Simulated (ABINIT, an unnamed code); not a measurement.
# CaO (Fm-3m): G0W0 on several meshes in ABINIT, part 2 of 2

How does the mesh move the gap of CaO (Fm-3m)?

ABINIT 10.8.3.22 (patched build); PBE and many-body steps on it, plane waves. Known limits of the many-body steps: not at the basis limit; coarse k mesh.

So far. Step 4 (4×4×4): The gap on the mesh goes from 3.66 eV to 5.72 eV, a correction of +2.06 eV. Step 5 (Empty states on the mesh, 6×6×6 mesh, 45 bands): On this mesh the gap is 3.662 eV.

## Step 6: Screening, 6×6×6 mesh, 41 bands, screening to 141.5 eV

This step: RPA screening on PBE, plane waves, norm-conserving pseudopotentials.

run.abi

```
acell 3*1.0 Angstrom
rprim 
  -0.000000000000 2.403555696000 2.403555696000
  2.403555696000 -0.000000000000 2.403555696000
  2.403555696000 2.403555696000 -0.000000000000
ntypat 2
znucl 20 8
natom 2
typat 1 2
xred 
  0.000000000000 0.000000000000 0.000000000000
  0.500000000000 0.500000000000 0.500000000000
pp_dirpath "pseudos"
pseudos "Ca.upf, O.upf"
ecut 36
ngkpt 6 6 6
nshiftk 1
shiftk 0 0 0
kptopt 1
chksymbreak 0
istwfk *1
occopt 1
irdwfk 1
optdriver 3
nband 41
ecuteps 5.2
inclvkb 2
awtr 1
symchi 1
indata_prefix "in"
outdata_prefix "out"
tmpdata_prefix "tmp"
```

The run is started by

```bash
abinit run.abi > log
```

Numbers of over 12 decimals in the logs are rounded to 6 here.

Log:

```text
.Version 10.8.3.22 of ABINIT. v10.8.2 released Aug 2026.

 Symmetries : space group Fm -3 m (#225); Bravais cF (face-center cubic)
[... echo of the input left out ...]
== DATASET  1 ==================================================================
-   mpi_nproc: 1, omp_nthreads: -1 (-1 if OMP is not activated)

--- !DatasetInfo
iteration_state: {dtset: 1, }
dimensions: {natom: 2, nkpt: 16, mband: 41, nsppol: 1, nspinor: 1, nspden: 1, mpw: 1964, }
cutoff_energies: {ecut:  36.0, pawecutdg:  -1.0, }
electrons: {nelect:   1.60000000E+01, charge:   0.00000000E+00, occopt:   1.00000000E+00, tsmear:   1.00000000E-02, }

 SCREENING: Calculation of the susceptibility and dielectric matrices

 Based on a program developped by R.W. Godby, V. Olevano, G. Onida, and L. Reining.
 Incorporated in ABINIT by V. Olevano, G.-M. Rignanese, and M. Torrent.
.Using double precision arithmetic ; gwpc =  8

[... cell and pseudopotentials left out ...]
--------------------------------------------------------------------------------

 ==== K-mesh for the wavefunctions ====
 Number of points in the irreducible wedge :    16
[... list of points left out ...]
 Together with 48 symmetry operations and time-reversal symmetry
 yields   216 points in the full Brillouin Zone.

 ==== Q-mesh for the screening function ====
 Number of points in the irreducible wedge :    16
[... list of points left out ...]
 Together with 48 symmetry operations and time-reversal symmetry
 yields   216 points in the full Brillouin Zone.

 setmesh: FFT mesh size selected  =    24x   24x   24
          total number of points  =        13824

 vcoul_init : cutoff-mode = AUXILIARY_FUNCTION
 q-points for optical limit:   1
     1)      0.000010    0.000020    0.000030

- screening: taking advantage of time-reversal symmetry
- Maximum band index for partially occupied states nbvw = 8
- Remaining bands to be divided among processors   nbcw = 33
- Number of bands treated by each node ~33

 Number of electrons calculated from density =   16.0000; Expected =   16.0000
 average of density, n =  0.085375
 r_s =    1.4088
 omega_plasma =   28.1852 [eV]

 calculating chi0 at frequencies [eV] :
  1    0.000000E+00    0.000000E+00
  2    0.000000E+00    2.818519E+01

--------------------------------------------------------------------------------
  q-point number  1        q = ( 0.000000, 0.000000, 0.000000) [r.l.u.]
--------------------------------------------------------------------------------
[... chi0 elements left out ...]
 For q-point:  0.000010 0.000020 0.000030
  dielectric constant =   3.5678
  dielectric constant without local fields =   3.9145

  Average fulfillment of the sum rule on Im[epsilon] for q-point    1 :     47.74  [%]
[... wings left out ...]
  q-point number  2        q = ( 0.166667, 0.000000, 0.000000) [r.l.u.]
--------------------------------------------------------------------------------
[... chi0 elements left out ...]
  Average fulfillment of the sum rule on Im[epsilon] for q-point    2 :     69.99  [%]

 [... 14 further q-points ...]
```

This step gave:

```
ε∞ with local fields, on this mesh, along the program's q direction : 3.568
the same without local fields                                       : 3.914
plasma frequency                                                    : 28.19 eV
plane waves in the screening matrix                                 : 113
```

## Step 7: 6×6×6

This step: G0W0 on PBE, plane waves, norm-conserving pseudopotentials.

Edit run.abi of step 6 so:

```diff
@@ -23,8 +23,17 @@
 irdwfk 1
-optdriver 3
+optdriver 4
 nband 41
+gwcalctyp 0
+ecutsigx 36
+symsigma 1
+nkptgw 2
+kptgw 
+  0.0000000000 0.0000000000 0.0000000000
+  0.5000000000 0.5000000000 0.0000000000
+bdgw 
+  6 12
+  7 10
 ecuteps 5.2
-inclvkb 2
-awtr 1
-symchi 1
+irdscr 1
+ppmodel 1
 indata_prefix "in"
```

The run is started by

```bash
abinit run.abi > log
```

Log:

```text
.Version 10.8.3.22 of ABINIT. v10.8.2 released Aug 2026.

 Symmetries : space group Fm -3 m (#225); Bravais cF (face-center cubic)
[... echo of the input left out ...]
== DATASET  1 ==================================================================
-   mpi_nproc: 1, omp_nthreads: -1 (-1 if OMP is not activated)

--- !DatasetInfo
iteration_state: {dtset: 1, }
dimensions: {natom: 2, nkpt: 16, mband: 41, nsppol: 1, nspinor: 1, nspden: 1, mpw: 1964, }
cutoff_energies: {ecut:  36.0, pawecutdg:  -1.0, }
electrons: {nelect:   1.60000000E+01, charge:   0.00000000E+00, occopt:   1.00000000E+00, tsmear:   1.00000000E-02, }

 SIGMA: Calculation of the GW corrections

 Based on a program developped by R.W. Godby, V. Olevano, G. Onida, and L. Reining.
 Incorporated in ABINIT by V. Olevano, G.-M. Rignanese, and M. Torrent.
.Using double precision arithmetic ; gwpc =  8

[... cell and pseudopotentials left out ...]
--------------------------------------------------------------------------------

 ==== K-mesh for the wavefunctions ====
 Number of points in the irreducible wedge :    16
[... list of points left out ...]
 Together with 48 symmetry operations and time-reversal symmetry
 yields   216 points in the full Brillouin Zone.

 ==== Q-mesh for screening function ====
 Number of points in the irreducible wedge :    16
[... list of points left out ...]
 Together with 48 symmetry operations and time-reversal symmetry
 yields   216 points in the full Brillouin Zone.

 vcoul_init : cutoff-mode = AUXILIARY_FUNCTION
 q-points for optical limit:   1
     1)      0.000010    0.000020    0.000030
 setmesh: FFT mesh size selected  =    36x   36x   36
          total number of points  =        46656

 Number of electrons calculated from density =   16.0000; Expected =   16.0000
[...]
number of omega for Sigma on real axis              0
 max omega for Sigma on real axis  [eV]           0.00
 zcut for avoiding poles [eV]                     0.10

 EPSILON^-1 parameters (SCR file):
 dimension of the eps^-1 matrix on file            113
 dimension of the eps^-1 matrix used               113
 number of plane-waves for wavefunctions          1917
 number of bands                                    41
 number of q-points in IBZ                          16
 number of frequencies                               2
 number of real frequencies                          1
 number of imag frequencies                          1

 matrix elements of self-energy operator (all in [eV])

 Perturbative Calculation

--- !SelfEnergy_ee
iteration_state: {dtset: 1, }
kpoint     : [   0.000,    0.000,    0.000, ]
spin       : 1
KS_gap     :    4.745
QP_gap     :    6.063
Delta_QP_KS:    1.318
data: !SigmaeeData |
     Band     E0 <VxcDFT>   SigX SigC(E0)      Z dSigC/dE  Sig(E)    E-E0       E
        6   5.095 -19.396 -24.645   4.541   0.790  -0.267 -19.955  -0.559   4.537
        7   5.095 -19.396 -24.645   4.541   0.790  -0.267 -19.955  -0.559   4.537
        8   5.095 -19.396 -24.645   4.541   0.790  -0.267 -19.955  -0.559   4.537
[...]
--- !SelfEnergy_ee
iteration_state: {dtset: 1, }
kpoint     : [   0.500,    0.500,    0.000, ]
spin       : 1
KS_gap     :    4.035
QP_gap     :    6.246
Delta_QP_KS:    2.211
data: !SigmaeeData |
     Band     E0 <VxcDFT>   SigX SigC(E0)      Z dSigC/dE  Sig(E)    E-E0       E
[...]
9   8.757 -11.438  -5.908  -3.743   0.852  -0.173  -9.915   1.523  10.280
       10  13.145 -16.135  -8.848  -4.156   0.835  -0.198 -13.522   2.613  15.758

== END DATASET(S) ==============================================================
================================================================================

 -outvars: echo values of variables after computation  --------
           etotal      0.0000000000E+00
            nband          41
             nkpt          16
          spgroup         225
 [... the other variables as echoed above ...]

 Calculation completed.
```

Numbers from this step:

```yaml
g0w0_gap_on_the_points_computed: 5.743 eV
starting_gap_on_the_mesh: 3.662 eV
k_of_the_valence_top: 0, 0, 0
k_of_the_conduction_bottom: 0.5, 0.5, 0
z_at_the_valence_top: 0.79
z_at_the_conduction_bottom: 0.852
least_direct_g0w0_gap_on_the_computed_points: 6.062 eV
```

Against G0W0 in ABINIT (4×4×4 mesh, 41 bands, screening to 141.5 eV, Godby-Needs plasmon pole), the gap moves by +0.025 eV.

## Step 8: The runs together

```csv
run,mesh,bands,screening cutoff (eV),DFT gap (eV),gap on the mesh (eV),direct (eV),ε∞ used
4×4×4,4×4×4,41,141.5,3.662,5.718,6.046,3.68
6×6×6,6×6×6,41,141.5,3.662,5.743,6.062,3.57
```

## Step 9: Summary of results

| Quantity | Value |
| --- | --- |
| 4×4×4 | 5.718 eV |
| 6×6×6 | 5.743 eV |
| known limits | not at the basis limit; coarse k mesh |

**Reading.** 6×6×6: +0.025 eV against 4×4×4. Bands and cutoff are finite, so the gap is not at the basis limit. The miss can reach some tenths of an eV and take either sign; the mesh is an error of its own. In the G0W0 runs levels were corrected at 2 k points alone, so a gap called «on the mesh» is the least over those, and an edge elsewhere would be missed. The 4×4×4 mesh is coarse for this cell, which bears on the long-range parts of exchange and screening.

[Paths, hosts, dates, memory and timing lines, banners, echoed tables and standing remarks are left out of the program output.]

[Logs are printed without paths, hosts, clocks, repeated set-up lines and the standing remarks that a program may print on its own settings, such as how far it seeks lower states.]

[Runs of the session that timed out or met a known fault of the program may be left out.]

[Hosts, paths, dates, database ids (printed as entryN), source tags and the programs' standing remarks are cut or masked in the printed files.]

[G0W0 gaps are taken among the corrected bands and points alone; a level outside them can change the order at an edge.]

[Where the unnamed code stands beside ABINIT at settings called matched, ABINIT's density can come from a denser mesh and the files from another edition; pairs whose starting gaps differed by over 0.03 eV were left out, so agreement reads better than it is.]
